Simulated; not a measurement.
**Magnetic state of GdSe from several starts**

A self-consistent run ends on one state, which hangs on the start. Several orders of GdSe are therefore started and their energies compared.

Main program and level: unnamed code; PBEsol with U = 6 eV on Gd f; plane-wave spin-polarised DFT, collinear, default PAW files, self-consistent single point.

Report form: the programs' logs are mostly left out.

**1. The structure**

It takes space group Fm-3m (No. 225, cubic). Conventional cell: a = 5.771 Å, b = 5.771 Å, c = 5.771 Å, α = 90.00°, β = 90.00°, γ = 90.00°. Nearest to Gd lie 6 Se at 2.89 Å. Nearest to Se lie 6 Gd at 2.89 Å. Farther neighbours and most contacts between anions are not listed.

Structure file:

```cif
data_structure
_symmetry_space_group_name_H-M 'Fm-3m'
_symmetry_Int_Tables_number 225
_cell_length_a 5.7710
_cell_length_b 5.7710
_cell_length_c 5.7710
_cell_angle_alpha 90.000
_cell_angle_beta 90.000
_cell_angle_gamma 90.000
_cell_volume 192.20
loop_
_atom_site_label
_atom_site_type_symbol
_atom_site_symmetry_multiplicity
_atom_site_Wyckoff_symbol
_atom_site_fract_x
_atom_site_fract_y
_atom_site_fract_z
_atom_site_occupancy
Gd1 Gd 4 a 0.00000 0.00000 0.00000 1
Se1 Se 4 b 0.50000 0.00000 0.00000 1
```

**2. Start 1: ferro +**

The density is converged from the given moments; the state reached depends on that start.

All moments start parallel, the simplest order.

input.yaml reads:

```yaml
crystal:
  lattice:
    - [0.0, 2.8855, 2.8855]
    - [2.8855, 0.0, 2.8855]
    - [2.8855, 2.8855, 0.0]
  atoms:
    - { symbol: Gd, position: [0.0, 0.0, 0.0], spin: 7.0 }
    - { symbol: Se, position: [0.5, 0.5, 0.5] }
magnetization:
  spin_polarized: true
kpoints:
  mp_grid: { grid: [8, 8, 8] }
hamiltonian:
  xc: pbesol
  hubbard:
    sites: [{ species: Gd, l: f, u_eff: 6.0 }]
    projectors: ortho-atomic
scf:
  occupations: { method: fermi_dirac, width: 0.05 }
  lower_state_search: "off"
checkpoint:
  write: ground.run
  compress: false
  write_wavefunctions: false
  write_every: 100000
```

Launch:

```
dft run input.yaml --threads 4 --pin off --max-ram 8192MiB --backend cpu --events-out ev --progress --plain --runs-dir out
```

Run time: 1.6 s. Hardware: 4 threads of Arm Neoverse V2, shared host; peak memory 0.37 GiB; 5.6 s of CPU time.

Site moment by atom:

```csv
atom,site moment (μB)
Gd1,7.09
Se2,-0.03
```

The run ends ferromagnetic, with moments up to 7.09 μB.

**3. Order 2, typed as antiferro q=(0,1/2,1/2) +−**

Wavevectors q are in fractions of the reciprocal vectors of the first cell as typed.

Now an order with opposed moments, at the same cutoff and smearing.

The cell is doubled to 4 atoms to hold this order.

input.yaml, the sections that differ from step 2:

```yaml
crystal:
  lattice:
    - [0.0, 2.8855, 2.8855]
    - [5.771, 0.0, 5.771]
    - [5.771, 2.8855, 2.8855]
  atoms:
    - { symbol: Gd, position: [0.0, 0.0, 0.0], spin: 7.0 }
    - { symbol: Gd, position: [0.0, 0.5, 0.0], spin: -7.0 }
    - { symbol: Se, position: [0.5, 0.0, 0.5] }
    - { symbol: Se, position: [0.5, 0.5, 0.5] }
kpoints:
  mp_grid: { grid: [8, 4, 8] }
# magnetization, hamiltonian, scf, checkpoint: as in step 2
```

Wall time 4.8 s (4 threads); peak memory 0.65 GiB.

Site moment by atom:

```csv
atom,site moment (μB)
Gd1,7.07
Gd2,-7.07
Se3,0.01
Se4,-0.01
```

The run ends antiferromagnetic, with moments up to 7.07 μB, 1.78 meV an atom above the first run in free energy.

**4. Start 3: antiferro q=(0,0,1/2) +−**

A self-consistent run from these starting moments shows which magnetic state they lead to.

The cell is doubled to 4 atoms to hold this order.

This run holds the same structure in another cell (b 8.161 → 4.081 Å, c 7.068 → 8.161 Å, α 30.0 → 60.0°, β 54.7 → 60.0°).

input.yaml, the sections that differ from step 3:

```yaml
crystal:
  lattice:
    - [0.0, 2.8855, 2.8855]
    - [2.8855, 0.0, 2.8855]
    - [5.771, 5.771, 0.0]
  atoms:
    - { symbol: Gd, position: [0.0, 0.0, 0.0], spin: 7.0 }
    - { symbol: Gd, position: [0.0, 0.0, 0.5], spin: -7.0 }
    - { symbol: Se, position: [0.5, 0.5, 0.25] }
    - { symbol: Se, position: [0.5, 0.5, 0.75] }
kpoints:
  mp_grid: { grid: [8, 8, 4] }
# magnetization, hamiltonian, scf, checkpoint: as in step 3
```

It took 3.8 s on 4 threads; peak memory 0.63 GiB.

Site moment by atom:

```csv
atom,site moment (μB)
Gd1,7.11
Gd2,-7.11
Se3,0.00
Se4,0.00
```

The run ends antiferromagnetic, with moments up to 7.11 μB, 8.58 meV an atom below the first run in free energy.

**5. The states side by side**

Lowest of the starts tried; no proof of the ground state. Ranking, by row:

```csv
typed order,final state,order kept,energy over the lowest (meV an atom),energy (meV a magnetic atom),largest moment (μB),net moment (μB a cell),atoms
"antiferro q=(0,0,1/2) +-",antiferromagnetic,yes,0,0,7.112,0,4
ferro +,ferromagnetic,yes,8.583,17.17,7.086,7.26,2
"antiferro q=(0,1/2,1/2) +-",antiferromagnetic,yes,10.37,20.73,7.066,0,4
```

**6. Against a Heisenberg model**

Couplings from a run on the lowest state (constrained moments), the nearest shells, then any above a tenth of the largest J:

```csv
pair,distance (Å),mean J (meV),range within the shell (meV)
Gd–Gd,4.08,-0.625,0
Gd–Gd,5.77,-1.57,0
Gd–Gd,7.07,0.305,0.14
Gd–Gd,8.16,0.0677,0.071
Gd–Gd,9.12,0.222,0.018
Gd–Gd,10.00,-0.0902,0.035
```

With E = −Σ J e·e over ordered pairs, summed pair by pair out to 10.80 Å, the orders cost (meV a magnetic atom):

```csv
typed order,self-consistent,from the couplings
"antiferro q=(0,0,1/2) +-",0.0,0.0
ferro +,17.2,14.8
"antiferro q=(0,1/2,1/2) +-",20.7,20.2
```

**7. Outcome**

```json
{
  "lowest state found": "antiferromagnetic (typed antiferro q=(0,0,1/2) +−)",
  "largest site moment in that state": "7.11 μB",
  "net moment a cell in that state": "0 μB",
  "next state": "ferromagnetic, 17.2 meV a magnetic atom higher"
}
```

**Reading.** Of the runs that finished, the antiferromagnetic state from the start «antiferro q=(0,0,1/2) +−» lies lowest, with moments up to 7.11 μB, 17 meV a magnetic atom below the next, a ferromagnetic state. The moments on Gd change by no more than 1 % between the orders, so they keep their size. A coupling run on the lowest state with moments reads a negative rotation (-7.1 meV a cell at q = (0.00, -0.50, 0.00) of its cell, a point of a coarse mesh), so another order, collinear or not, may lie lower; for orders in the ranking the self-consistent energies outweigh this reading. The couplings rank the orders as the self-consistent runs do; the largest miss is 2.36 meV, on an order at 17.2 meV.

Caveats: Only free energies at a smearing of 0.05 eV are compared; with states at the Fermi level the differences shift at zero width. Only 3 distinct collinear end states were compared; further patterns, canted and longer-period orders are not in the ranking. The cell is a database entry; whether it is the phase that this substance takes at low temperature was not checked, so the results belong to this structure alone. The program's own search for lower states was off in the run that this rests on. The 4f shell is half filled, so it carries no orbital moment to first order.

[Logs and program files are shortened in this print: banners, set-up blocks, solver, clock and traceback lines can be left out without a mark of their own.]

[Logs are printed without paths, hosts, clocks, repeated set-up lines and the standing remarks that a program may print on its own settings, such as how far it seeks lower states.]

[Hosts, paths, dates, database ids (printed as entryN), source tags and the programs' standing remarks are cut or masked in the printed files.]

[Where a cell is said to come from a database of computed structures, the database is the Materials Project.]
